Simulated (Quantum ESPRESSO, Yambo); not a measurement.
# CdSe (F-43m): changed settings of a GW run in Yambo

A base run on CdSe (F-43m), then changed inputs.

Program: Yambo 5.3.0. Level of theory: PBE and many-body steps on it, plane waves. Results are calculated unless marked as measured.

This is a report of a sequence of runs, with most program output left out.

## Step 1: Set-up

It takes space group F-43m (No. 216, cubic). The conventional cell has a = 6.050 Å, b = 6.050 Å, c = 6.050 Å, α = 90.00°, β = 90.00°, γ = 90.00°. Nearest to Cd lie 4 Se at 2.62 Å. Nearest to Se lie 4 Cd at 2.62 Å. Farther neighbours and most contacts between anions are not listed.

As a file:

```
Cd Se
1.0
     0.00000    3.02500    3.02500
     3.02500    0.00000    3.02500
     3.02500    3.02500    0.00000
Cd Se
1 1
Direct
  0.00000 0.00000 0.00000
  0.75000 0.75000 0.75000
```

The lattice is a measured one from papers, the positions are the Materials Project's; both are kept fixed.

## Step 2: Base

This step: Yambo 5.3.0; G0W0 on PBE, plane waves, norm-conserving pseudopotentials.

G0W0 replaces the xc potential by the self-energy, built once from these orbitals. Only a window of levels is corrected, while the sums run over the empty bands that the input names.

Input file gw2.in:

```
HF_and_locXC
gw0
dyson
ppa
em1d
rim_cut
RandQpts= 1000000
RandGvec= 1 RL
EXXRLvcs= 104 Ry
VXCRLvcs= 416 Ry
Chimod= "HARTREE"
% BndsRnXp
 1 | 167 |
%
NGsBlkXp= 15.5 Ry
% LongDrXp
 1 | 1 | 1 |
%
% GbndRnge
 1 | 167 |
%
DysSolver= "n"
ExtendOut
PPAPntXp= 27.21138 eV
% QPkrange
 1 | 1 | 21 | 24 |
%
```

Launch:

```sh
$ OMP_NUM_THREADS=1 mpirun -n 4 yambo -F gw2.in -J gw2 -C gw2 > gw2.log
```

Run time: 7.9 min. Hardware: 4 MPI ranks of Intel Xeon 6975P-C (Granite Rapids), shared host; peak memory 2.4 GiB.

Numbers from this step:

```
G0W0 gap on the points computed              : 1.306 eV
starting gap on the mesh                     : 0.6428 eV
k of the valence top                         : 0, 0, 0
k of the conduction bottom                   : 0, 0, 0
least direct G0W0 gap on the computed points : 1.306 eV
Z at the valence top                         : 0.7938
Z at the conduction bottom                   : 0.8145
```

The gap on the mesh goes from 0.64 eV to 1.31 eV, a correction of +0.66 eV.

## Step 3: Exchange cutoff

Input file gw7.in:

```
HF_and_locXC
gw0
dyson
ppa
em1d
rim_cut
RandQpts= 1000000
RandGvec= 1 RL
EXXRLvcs= 208 Ry
VXCRLvcs= 416 Ry
Chimod= "HARTREE"
% BndsRnXp
 1 | 167 |
%
NGsBlkXp= 15.5 Ry
% LongDrXp
 1 | 1 | 1 |
%
% GbndRnge
 1 | 167 |
%
DysSolver= "n"
ExtendOut
PPAPntXp= 27.21138 eV
% QPkrange
 1 | 1 | 21 | 24 |
%
```

Launch:

```sh
$ OMP_NUM_THREADS=1 mpirun -n 4 yambo -F gw7.in -J gw7,gw2_W -C gw7 > gw7.log
```

Run time: 96 s. Hardware: 4 MPI ranks; peak memory 2.4 GiB; 6 min of CPU time.

Numbers from this step:

- G0W0 gap on the points computed: 1.321 eV
- starting gap on the mesh: 0.6428 eV
- k of the valence top: 0, 0, 0
- k of the conduction bottom: 0, 0, 0
- least direct G0W0 gap on the computed points: 1.321 eV
- Z at the valence top: 0.7938
- Z at the conduction bottom: 0.8145

## Step 4: Cutoff typed in the wrong unit

Input file gw8.in:

```
HF_and_locXC
gw0
dyson
ppa
em1d
rim_cut
RandQpts= 1000000
RandGvec= 1 RL
EXXRLvcs= 104 Ry
VXCRLvcs= 416 Ry
Chimod= "HARTREE"
% BndsRnXp
 1 | 167 |
%
NGsBlkXp= 15.5 mRy
% LongDrXp
 1 | 1 | 1 |
%
% GbndRnge
 1 | 167 |
%
DysSolver= "n"
ExtendOut
PPAPntXp= 27.21138 eV
% QPkrange
 1 | 1 | 21 | 24 |
%
```

Launch:

```sh
$ OMP_NUM_THREADS=1 mpirun -n 4 yambo -F gw8.in -J gw8 -C gw8 > gw8.log
```

Elapsed: 2.4 min, on 4 MPI ranks; peak memory 2.4 GiB; 8.5 min of CPU time.

The run ended normally, though the input holds a fault or crude settings.

The fault put into this input: cutoff typed in the wrong unit. It printed a gap of 1.36 eV, an artefact of the input.

## Step 5: Side by side

Times are wall times on 4 MPI ranks of Intel Xeon 6975P-C (Granite Rapids), shared host, good to a factor of about two.

```csv
run,mesh,bands,screening cutoff (eV),DFT gap (eV),gap on the mesh (eV),direct (eV),time
base,4×4×4,167,210.9,0.643,1.306,1.306,7.9 min
exchange cutoff,4×4×4,167,210.9,0.643,1.321,1.321,96 s
```

## Step 6: Results

```json
{
 "base": "1.306 eV",
 "exchange cutoff": "1.321 eV",
 "known limits": "not at the basis limit; no spin-orbit coupling; coarse k mesh"
}
```

In words: Exchange cutoff: +0.014 eV against base (keys changed: EXXRLvcs). Bands and cutoff are finite, so the gap is not at the basis limit. The miss can reach some tenths of an eV and take either sign; the mesh is an error of its own. In the G0W0 runs levels were corrected at 1 k point alone, so a gap called «on the mesh» is the least over those, and an edge elsewhere would be missed. The 4×4×4 mesh is coarse for this cell, which bears on the long-range parts of exchange and screening. The many-body steps are scalar-relativistic: spin-orbit coupling is not in them.

[Paths, hosts, dates, memory and timing lines, banners, echoed tables and standing remarks are left out of the program output.]

[Logs are printed without paths, hosts, clocks, repeated set-up lines and the standing remarks that a program may print on its own settings, such as how far it seeks lower states.]

[Runs of the session that timed out or met a known fault of the program may be left out.]

[Hosts, paths, dates, database ids (printed as entryN), source tags and the programs' standing remarks are cut or masked in the printed files.]

[This study's Quantum ESPRESSO runs used version 7.5.]
